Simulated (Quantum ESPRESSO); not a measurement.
# GaAs: band edges against volume

How do the gap and the masses of GaAs follow its volume? The cell was relaxed beforehand at this level; its volume lies 0.1 % over that of the starting entry.

Main program and level: Quantum ESPRESSO 7.5; DFT PBEsol, scalar-relativistic, plane waves, GBRV ultrasoft pseudopotentials.

Report form: the programs' logs are mostly left out.

### 1. Set-up

Symmetry: F-43m, No. 216, cubic system. Conventional cell: a = 5.656 Å, b = 5.656 Å, c = 5.656 Å, α = 90.00°, β = 90.00°, γ = 90.00°. Nearest to Ga lie 4 As at 2.45 Å. Nearest to As lie 4 Ga at 2.45 Å. Farther neighbours are not listed.

### 2. Ground state

The ground state of the cell from which the strained cells are made.

scf.in reads:

```
&control
   calculation = 'scf'
   prefix = 'x'
   outdir = './tmp'
   pseudo_dir = './pseudo'
   tprnfor = .true.
   tstress = .true.
/
&system
   ibrav = 0
   nat = 2
   ntyp = 2
   ecutwfc = 45.0
   ecutrho = 270.0
   occupations = 'fixed'
   nbnd = 14
/
&electrons
   conv_thr = 1.0d-12
   mixing_beta = 0.7
   electron_maxstep = 100
/
ATOMIC_SPECIES
 Ga     69.7230  Ga.upf
 As     74.9216  As.upf
CELL_PARAMETERS angstrom
     0.000000000    2.827778024    2.827778024
     2.827778024    0.000000000    2.827778024
     2.827778024    2.827778024    0.000000000
ATOMIC_POSITIONS crystal
 Ga     0.000000000   0.000000000   0.000000000
 As     0.750000000   0.750000000   0.750000000
K_POINTS automatic
 8 8 8 0 0 0
```

The run is started by

```bash
OMP_NUM_THREADS=1 mpirun -n 4 pw.x -nk 4 -in scf.in > scf.out
```

Elapsed: 13 s, on 4 MPI ranks of Intel Xeon at 2.70GHz, shared host; peak memory 0.08 GiB; 51 s of CPU time.

This step gave:

```yaml
free_energy: -6190.8768 eV
energy_per_atom: -3095.4384 eV
volume_per_atom: 22.61 Å³
pressure: 0.001 GPa
gap_on_the_ground_state_mesh: 0.4428 eV
```

At this level the gap is 0.44 eV on the k-mesh of the self-consistent run, which can miss the band edges.

### 3. Cell, V/V0 = 1

The unstrained member of the series.

scf.in, as its differences from that of step 2:

```diff
@@ -14,7 +14,8 @@
    ecutrho = 270.0
-   occupations = 'fixed'
-   nbnd = 14
+   occupations = 'smearing'
+   smearing = 'gaussian'
+   degauss = 0.001
 /
 &electrons
-   conv_thr = 1.0d-12
+   conv_thr = 1.0d-10
    mixing_beta = 0.7
```

Run time: 12 s. Hardware: 4 MPI ranks; peak memory 0.08 GiB; 48 s of CPU time.

The pressure is 0.02 GPa.

The run ends at a pressure of 0.02 GPa.

### 4. Band edges, V/V0 = 1

Central differences along 13 directions give the curvature at each extremum. Two step lengths are used, which the caption names.

bands.in reads:

```
&control
  verbosity = 'high'
   calculation = 'bands'
   prefix = 'x'
   outdir = './tmp'
   pseudo_dir = './pseudo'
/
&system
  nbnd = 20
   ibrav = 0
   nat = 2
   ntyp = 2
   ecutwfc = 45.0
   ecutrho = 270.0
   occupations = 'smearing'
   smearing = 'gaussian'
   degauss = 0.001
/
&electrons
  diago_full_acc = .true.
  diago_thr_init = 1.0d-9
   conv_thr = 1.0d-10
   mixing_beta = 0.7
   electron_maxstep = 100
/
ATOMIC_SPECIES
 Ga     69.7230  Ga.upf
 As     74.9216  As.upf
CELL_PARAMETERS angstrom
     0.000000000    2.827778024    2.827778024
     2.827778024    0.000000000    2.827778024
     2.827778024    2.827778024    0.000000000
ATOMIC_POSITIONS crystal
 Ga     0.000000000   0.000000000   0.000000000
 As     0.750000000   0.750000000   0.750000000
K_POINTS crystal
 212
   0.000000000  0.000000000  0.000000000 1
   0.000000000  0.003600439  0.003600439 1
   0.003600439  0.000000000  0.003600439 1
   0.003600439  0.003600439  0.000000000 1
   0.002545895  0.002545895  0.005091789 1
  -0.002545895  0.002545895  0.000000000 1
   0.002545895  0.005091789  0.002545895 1
  -0.002545895  0.000000000  0.002545895 1
      [... 204 more points cut here ...]
```

The run is started by

```bash
OMP_NUM_THREADS=1 mpirun -n 4 pw.x -nk 4 -in bands.in > bands.out
```

Run time: 42 s. Hardware: 4 MPI ranks; peak memory 0.08 GiB; 2.8 min of CPU time.

Principal masses from central differences at 0.008 and 0.03 1/Å; none where several bands meet, where no mass tensor could be fitted or where the gap at the point is too small for a parabola; 0.04 and 0.08 1/Å away from Γ, extrapolated to zero step, since the plane-wave count jumps with k. Band extrema:

```tsv
band	point	k1	k2	k3	valleys in the zone	degeneracy	E - E_VBM (eV)	direct gap there (eV)	m1 (m_e)	m2 (m_e)	m3 (m_e)	DOS mass of one valley (m_e)	conductivity mass (m_e)	non-parabolicity (1/eV)
conduction	Γ	0	0	0	1	1	0.4428	0.4428	0.0262	0.0262	0.0262	0.0262	0.0262	2.2
conduction	L	0	0	0.5	4	1	0.924	2.069	0.0991	0.0991	1.67	0.254	0.144	0.35
conduction	Γ-X 0.86	0	0.4314	0.4314	6	1	1.31	3.923	0.214	0.214	1.12	0.371	0.293	-
valence	Γ	0	0	0	1	3	0	0.4428	-	-	-	-	-	-
```

The gap is 0.443 eV. Spin–orbit coupling, left out, would remix the top valence bands.

### 5. Cell, V/V0 = 0.98

The volume is imposed; shape and ions relax where symmetry leaves them free.

The cell differs from the one that the last finished run ended in (a 3.999 → 3.972 Å, b 3.999 → 3.972 Å, c 3.999 → 3.972 Å).

scf.in, as its differences from that of step 3:

```diff
@@ -27,5 +27,5 @@
 CELL_PARAMETERS angstrom
-     0.000000000    2.827778024    2.827778024
-     2.827778024    0.000000000    2.827778024
-     2.827778024    2.827778024    0.000000000
+     0.000000000    2.808799076    2.808799076
+     2.808799076    0.000000000    2.808799076
+     2.808799076    2.808799076    0.000000000
 ATOMIC_POSITIONS crystal
```

The run is started by

```bash
OMP_NUM_THREADS=1 mpirun -n 4 pw.x -nk 4 -in scf.in > scf.out
```

Wall time 12 s (4 MPI ranks); peak memory 0.15 GiB.

The pressure is 1.52 GPa.

The run ends at a pressure of 1.52 GPa.

### 6. Band edges, V/V0 = 0.98

bands.in reads:

```
&control
  verbosity = 'high'
   calculation = 'bands'
   prefix = 'x'
   outdir = './tmp'
   pseudo_dir = './pseudo'
/
&system
  nbnd = 20
   ibrav = 0
   nat = 2
   ntyp = 2
   ecutwfc = 45.0
   ecutrho = 270.0
   occupations = 'smearing'
   smearing = 'gaussian'
   degauss = 0.001
/
&electrons
  diago_full_acc = .true.
  diago_thr_init = 1.0d-9
   conv_thr = 1.0d-10
   mixing_beta = 0.7
   electron_maxstep = 100
/
ATOMIC_SPECIES
 Ga     69.7230  Ga.upf
 As     74.9216  As.upf
CELL_PARAMETERS angstrom
     0.000000000    2.808799076    2.808799076
     2.808799076    0.000000000    2.808799076
     2.808799076    2.808799076    0.000000000
ATOMIC_POSITIONS crystal
 Ga     0.000000000   0.000000000   0.000000000
 As     0.750000000   0.750000000   0.750000000
K_POINTS crystal
 159
   0.000000000  0.000000000  0.000000000 1
   0.000000000  0.003576274  0.003576274 1
   0.003576274  0.000000000  0.003576274 1
   0.003576274  0.003576274  0.000000000 1
   0.002528808  0.002528808  0.005057615 1
  -0.002528808  0.002528808  0.000000000 1
   0.002528808  0.005057615  0.002528808 1
  -0.002528808  0.000000000  0.002528808 1
      [... 151 more points cut here ...]
```

The run is started by

```bash
OMP_NUM_THREADS=1 mpirun -n 4 pw.x -nk 4 -in bands.in > bands.out
```

The job ended after 31 s (4 MPI ranks; peak memory 0.15 GiB).

Principal masses from central differences at 0.008 and 0.03 1/Å; none where several bands meet, where no mass tensor could be fitted or where the gap at the point is too small for a parabola; 0.04 and 0.08 1/Å away from Γ, extrapolated to zero step, since the plane-wave count jumps with k. Band extrema:

```tsv
band	point	k1	k2	k3	valleys in the zone	degeneracy	E - E_VBM (eV)	direct gap there (eV)	m1 (m_e)	m2 (m_e)	m3 (m_e)	DOS mass of one valley (m_e)	conductivity mass (m_e)	non-parabolicity (1/eV)
conduction	Γ	0	0	0	1	1	0.5943	0.5943	0.0341	0.0341	0.0341	0.0341	0.0341	1.7
conduction	L	0	0.5	0	4	1	0.9801	2.156	0.1	0.1	1.68	0.257	0.146	0.34
valence	Γ	0	0	0	1	3	0	0.5943	-	-	-	-	-	-
```

The gap is 0.594 eV, +152 meV against the first member of the series.

### 7. Cell, V/V0 = 1.02

The cell differs from the one that the last finished run ended in (a 3.972 → 4.026 Å, b 3.972 → 4.026 Å, c 3.972 → 4.026 Å).

scf.in, as its differences from that of step 5:

```diff
@@ -27,5 +27,5 @@
 CELL_PARAMETERS angstrom
-     0.000000000    2.808799076    2.808799076
-     2.808799076    0.000000000    2.808799076
-     2.808799076    2.808799076    0.000000000
+     0.000000000    2.846505577    2.846505577
+     2.846505577    0.000000000    2.846505577
+     2.846505577    2.846505577    0.000000000
 ATOMIC_POSITIONS crystal
```

The run is started by

```bash
OMP_NUM_THREADS=1 mpirun -n 4 pw.x -nk 4 -in scf.in > scf.out
```

The job ended after 13 s (4 MPI ranks; peak memory 0.16 GiB).

The pressure is -1.33 GPa.

The run ends at a pressure of -1.33 GPa.

### 8. Band edges, V/V0 = 1.02

bands.in reads:

```
&control
  verbosity = 'high'
   calculation = 'bands'
   prefix = 'x'
   outdir = './tmp'
   pseudo_dir = './pseudo'
/
&system
  nbnd = 20
   ibrav = 0
   nat = 2
   ntyp = 2
   ecutwfc = 45.0
   ecutrho = 270.0
   occupations = 'smearing'
   smearing = 'gaussian'
   degauss = 0.001
/
&electrons
  diago_full_acc = .true.
  diago_thr_init = 1.0d-9
   conv_thr = 1.0d-10
   mixing_beta = 0.7
   electron_maxstep = 100
/
ATOMIC_SPECIES
 Ga     69.7230  Ga.upf
 As     74.9216  As.upf
CELL_PARAMETERS angstrom
     0.000000000    2.846505577    2.846505577
     2.846505577    0.000000000    2.846505577
     2.846505577    2.846505577    0.000000000
ATOMIC_POSITIONS crystal
 Ga     0.000000000   0.000000000   0.000000000
 As     0.750000000   0.750000000   0.750000000
K_POINTS crystal
 159
   0.000000000  0.000000000  0.000000000 1
   0.000000000  0.003624283  0.003624283 1
   0.003624283  0.000000000  0.003624283 1
   0.003624283  0.003624283  0.000000000 1
   0.002562755  0.002562755  0.005125511 1
  -0.002562755  0.002562755  0.000000000 1
   0.002562755  0.005125511  0.002562755 1
  -0.002562755  0.000000000  0.002562755 1
      [... 151 more points cut here ...]
```

The run is started by

```bash
OMP_NUM_THREADS=1 mpirun -n 4 pw.x -nk 4 -in bands.in > bands.out
```

Wall time 34 s (4 MPI ranks); peak memory 0.16 GiB.

Principal masses from central differences at 0.008 and 0.03 1/Å; none where several bands meet, where no mass tensor could be fitted or where the gap at the point is too small for a parabola; 0.04 and 0.08 1/Å away from Γ, extrapolated to zero step, since the plane-wave count jumps with k. Band extrema:

```tsv
band	point	k1	k2	k3	valleys in the zone	degeneracy	E - E_VBM (eV)	direct gap there (eV)	m1 (m_e)	m2 (m_e)	m3 (m_e)	DOS mass of one valley (m_e)	conductivity mass (m_e)	non-parabolicity (1/eV)
conduction	Γ	0	0	0	1	1	0.2964	0.2964	0.0183	0.0183	0.0183	0.0183	0.0183	3.1
conduction	L	0	0.5	0	4	1	0.8701	1.985	0.0978	0.0978	1.66	0.252	0.142	0.37
valence	Γ	0	0	0	1	3	0	0.2964	-	-	-	-	-	-
```

The gap is 0.296 eV, -146 meV against the first member of the series.

### 9. Cell, V/V0 = 0.96

The cell differs from the one that the last finished run ended in (a 4.026 → 3.945 Å, b 4.026 → 3.945 Å, c 4.026 → 3.945 Å).

scf.in, as its differences from that of step 7:

```diff
@@ -27,5 +27,5 @@
 CELL_PARAMETERS angstrom
-     0.000000000    2.846505577    2.846505577
-     2.846505577    0.000000000    2.846505577
-     2.846505577    2.846505577    0.000000000
+     0.000000000    2.789560123    2.789560123
+     2.789560123    0.000000000    2.789560123
+     2.789560123    2.789560123    0.000000000
 ATOMIC_POSITIONS crystal
```

The run is started by

```bash
OMP_NUM_THREADS=1 mpirun -n 4 pw.x -nk 4 -in scf.in > scf.out
```

Wall time 9.7 s (4 MPI ranks); peak memory 0.16 GiB; 37 s of CPU time.

The pressure is 3.21 GPa.

The run ends at a pressure of 3.21 GPa.

### 10. Band edges, V/V0 = 0.96

bands.in reads:

```
&control
  verbosity = 'high'
   calculation = 'bands'
   prefix = 'x'
   outdir = './tmp'
   pseudo_dir = './pseudo'
/
&system
  nbnd = 20
   ibrav = 0
   nat = 2
   ntyp = 2
   ecutwfc = 45.0
   ecutrho = 270.0
   occupations = 'smearing'
   smearing = 'gaussian'
   degauss = 0.001
/
&electrons
  diago_full_acc = .true.
  diago_thr_init = 1.0d-9
   conv_thr = 1.0d-10
   mixing_beta = 0.7
   electron_maxstep = 100
/
ATOMIC_SPECIES
 Ga     69.7230  Ga.upf
 As     74.9216  As.upf
CELL_PARAMETERS angstrom
     0.000000000    2.789560123    2.789560123
     2.789560123    0.000000000    2.789560123
     2.789560123    2.789560123    0.000000000
ATOMIC_POSITIONS crystal
 Ga     0.000000000   0.000000000   0.000000000
 As     0.750000000   0.750000000   0.750000000
K_POINTS crystal
 159
   0.000000000  0.000000000  0.000000000 1
   0.000000000  0.003551778  0.003551778 1
   0.003551778  0.000000000  0.003551778 1
   0.003551778  0.003551778  0.000000000 1
   0.002511486  0.002511486  0.005022973 1
  -0.002511486  0.002511486  0.000000000 1
   0.002511486  0.005022973  0.002511486 1
  -0.002511486  0.000000000  0.002511486 1
      [... 151 more points cut here ...]
```

The run is started by

```bash
OMP_NUM_THREADS=1 mpirun -n 4 pw.x -nk 4 -in bands.in > bands.out
```

It took 24 s on 4 MPI ranks; peak memory 0.16 GiB.

Principal masses from central differences at 0.008 and 0.03 1/Å; none where several bands meet, where no mass tensor could be fitted or where the gap at the point is too small for a parabola; 0.04 and 0.08 1/Å away from Γ, extrapolated to zero step, since the plane-wave count jumps with k. Band extrema:

```tsv
band	point	k1	k2	k3	valleys in the zone	degeneracy	E - E_VBM (eV)	direct gap there (eV)	m1 (m_e)	m2 (m_e)	m3 (m_e)	DOS mass of one valley (m_e)	conductivity mass (m_e)	non-parabolicity (1/eV)
conduction	Γ	0	0	0	1	1	0.7511	0.7511	0.042	0.042	0.042	0.042	0.042	1.4
conduction	L	0	0.5	0	4	1	1.038	2.247	0.102	0.102	1.7	0.26	0.148	0.33
valence	Γ	0	0	0	1	3	0	0.7511	-	-	-	-	-	-
```

The gap is 0.751 eV, +308 meV against the first member of the series.

### 11. Cell, V/V0 = 1.04

The cell differs from the one that the last finished run ended in (a 3.945 → 4.052 Å, b 3.945 → 4.052 Å, c 3.945 → 4.052 Å).

scf.in, as its differences from that of step 9:

```diff
@@ -27,5 +27,5 @@
 CELL_PARAMETERS angstrom
-     0.000000000    2.789560123    2.789560123
-     2.789560123    0.000000000    2.789560123
-     2.789560123    2.789560123    0.000000000
+     0.000000000    2.864989897    2.864989897
+     2.864989897    0.000000000    2.864989897
+     2.864989897    2.864989897    0.000000000
 ATOMIC_POSITIONS crystal
```

The run is started by

```bash
OMP_NUM_THREADS=1 mpirun -n 4 pw.x -nk 4 -in scf.in > scf.out
```

The job ended after 14 s (4 MPI ranks; peak memory 0.16 GiB; 55 s of CPU time).

The pressure is -2.52 GPa.

The run ends at a pressure of -2.52 GPa.

### 12. Band edges, V/V0 = 1.04

bands.in reads:

```
&control
  verbosity = 'high'
   calculation = 'bands'
   prefix = 'x'
   outdir = './tmp'
   pseudo_dir = './pseudo'
/
&system
  nbnd = 20
   ibrav = 0
   nat = 2
   ntyp = 2
   ecutwfc = 45.0
   ecutrho = 270.0
   occupations = 'smearing'
   smearing = 'gaussian'
   degauss = 0.001
/
&electrons
  diago_full_acc = .true.
  diago_thr_init = 1.0d-9
   conv_thr = 1.0d-10
   mixing_beta = 0.7
   electron_maxstep = 100
/
ATOMIC_SPECIES
 Ga     69.7230  Ga.upf
 As     74.9216  As.upf
CELL_PARAMETERS angstrom
     0.000000000    2.864989897    2.864989897
     2.864989897    0.000000000    2.864989897
     2.864989897    2.864989897    0.000000000
ATOMIC_POSITIONS crystal
 Ga     0.000000000   0.000000000   0.000000000
 As     0.750000000   0.750000000   0.750000000
K_POINTS crystal
 159
   0.000000000  0.000000000  0.000000000 1
   0.000000000  0.003647818  0.003647818 1
   0.003647818  0.000000000  0.003647818 1
   0.003647818  0.003647818  0.000000000 1
   0.002579397  0.002579397  0.005158794 1
  -0.002579397  0.002579397  0.000000000 1
   0.002579397  0.005158794  0.002579397 1
  -0.002579397  0.000000000  0.002579397 1
      [... 151 more points cut here ...]
```

The run is started by

```bash
OMP_NUM_THREADS=1 mpirun -n 4 pw.x -nk 4 -in bands.in > bands.out
```

Wall time 36 s (4 MPI ranks); peak memory 0.16 GiB; 2.4 min of CPU time.

Principal masses from central differences at 0.008 and 0.03 1/Å; none where several bands meet, where no mass tensor could be fitted or where the gap at the point is too small for a parabola; 0.04 and 0.08 1/Å away from Γ, extrapolated to zero step, since the plane-wave count jumps with k. Band extrema:

```tsv
band	point	k1	k2	k3	valleys in the zone	degeneracy	E - E_VBM (eV)	direct gap there (eV)	m1 (m_e)	m2 (m_e)	m3 (m_e)	DOS mass of one valley (m_e)	conductivity mass (m_e)	non-parabolicity (1/eV)
conduction	Γ	0	0	0	1	1	0.155	0.155	0.0108	0.0108	0.0108	0.0108	0.0108	5.1
conduction	L	0	0.5	0	4	1	0.8183	1.905	0.0965	0.0965	1.66	0.249	0.141	0.37
valence	Γ	0	0	0	1	3	0	0.155	-	-	-	-	-	-
```

The gap is 0.155 eV, -288 meV against the first member of the series.

### 13. Cell, V/V0 = 0.94

The cell differs from the one that the last finished run ended in (a 4.052 → 3.917 Å, b 4.052 → 3.917 Å, c 4.052 → 3.917 Å).

scf.in, as its differences from that of step 11:

```diff
@@ -27,5 +27,5 @@
 CELL_PARAMETERS angstrom
-     0.000000000    2.864989897    2.864989897
-     2.864989897    0.000000000    2.864989897
-     2.864989897    2.864989897    0.000000000
+     0.000000000    2.770052071    2.770052071
+     2.770052071    0.000000000    2.770052071
+     2.770052071    2.770052071    0.000000000
 ATOMIC_POSITIONS crystal
```

The run is started by

```bash
OMP_NUM_THREADS=1 mpirun -n 4 pw.x -nk 4 -in scf.in > scf.out
```

Elapsed: 8.8 s, on 4 MPI ranks; peak memory 0.16 GiB.

The pressure is 5.08 GPa.

The run ends at a pressure of 5.08 GPa.

### 14. Band edges, V/V0 = 0.94

bands.in reads:

```
&control
  verbosity = 'high'
   calculation = 'bands'
   prefix = 'x'
   outdir = './tmp'
   pseudo_dir = './pseudo'
/
&system
  nbnd = 20
   ibrav = 0
   nat = 2
   ntyp = 2
   ecutwfc = 45.0
   ecutrho = 270.0
   occupations = 'smearing'
   smearing = 'gaussian'
   degauss = 0.001
/
&electrons
  diago_full_acc = .true.
  diago_thr_init = 1.0d-9
   conv_thr = 1.0d-10
   mixing_beta = 0.7
   electron_maxstep = 100
/
ATOMIC_SPECIES
 Ga     69.7230  Ga.upf
 As     74.9216  As.upf
CELL_PARAMETERS angstrom
     0.000000000    2.770052071    2.770052071
     2.770052071    0.000000000    2.770052071
     2.770052071    2.770052071    0.000000000
ATOMIC_POSITIONS crystal
 Ga     0.000000000   0.000000000   0.000000000
 As     0.750000000   0.750000000   0.750000000
K_POINTS crystal
 212
   0.000000000  0.000000000  0.000000000 1
   0.000000000  0.003526940  0.003526940 1
   0.003526940  0.000000000  0.003526940 1
   0.003526940  0.003526940  0.000000000 1
   0.002493923  0.002493923  0.004987846 1
  -0.002493923  0.002493923  0.000000000 1
   0.002493923  0.004987846  0.002493923 1
  -0.002493923  0.000000000  0.002493923 1
      [... 204 more points cut here ...]
```

The run is started by

```bash
OMP_NUM_THREADS=1 mpirun -n 4 pw.x -nk 4 -in bands.in > bands.out
```

Wall time 31 s (4 MPI ranks); peak memory 0.16 GiB; 2 min of CPU time.

Principal masses from central differences at 0.008 and 0.03 1/Å; none where several bands meet, where no mass tensor could be fitted or where the gap at the point is too small for a parabola; 0.04 and 0.08 1/Å away from Γ, extrapolated to zero step, since the plane-wave count jumps with k. Band extrema:

```tsv
band	point	k1	k2	k3	valleys in the zone	degeneracy	E - E_VBM (eV)	direct gap there (eV)	m1 (m_e)	m2 (m_e)	m3 (m_e)	DOS mass of one valley (m_e)	conductivity mass (m_e)	non-parabolicity (1/eV)
conduction	Γ	0	0	0	1	1	0.9134	0.9134	0.0498	0.0498	0.0498	0.0498	0.0498	1.2
conduction	L	0	0.5	0	4	1	1.099	2.341	0.103	0.103	1.7	0.263	0.15	0.34
valence	Γ	0	0	0	1	3	0	0.9134	-	-	-	-	-	-
conduction	Γ-X 0.88	0	0.4401	0.4401	6	1	1.203	4.057	0.21	0.21	1.39	0.395	0.294	-
```

The gap is 0.913 eV, +471 meV against the first member of the series.

### 15. Cell, V/V0 = 1.06

The cell differs from the one that the last finished run ended in (a 3.917 → 4.078 Å, b 3.917 → 4.078 Å, c 3.917 → 4.078 Å).

scf.in, as its differences from that of step 13:

```diff
@@ -27,5 +27,5 @@
 CELL_PARAMETERS angstrom
-     0.000000000    2.770052071    2.770052071
-     2.770052071    0.000000000    2.770052071
-     2.770052071    2.770052071    0.000000000
+     0.000000000    2.883238732    2.883238732
+     2.883238732    0.000000000    2.883238732
+     2.883238732    2.883238732    0.000000000
 ATOMIC_POSITIONS crystal
```

The run is started by

```bash
OMP_NUM_THREADS=1 mpirun -n 4 pw.x -nk 4 -in scf.in > scf.out
```

Elapsed: 13 s, on 4 MPI ranks; peak memory 0.18 GiB.

The pressure is -3.58 GPa.

The run ends at a pressure of -3.58 GPa.

[end of part 1 of 2]

[Launcher and loader lines and one remark on files are left out of these logs.]

[Logs are printed without paths, hosts, clocks, repeated set-up lines and the standing remarks that a program may print on its own settings, such as how far it seeks lower states.]

[Hosts, paths, dates, database ids (printed as entryN), source tags and the programs' standing remarks are cut or masked in the printed files.]
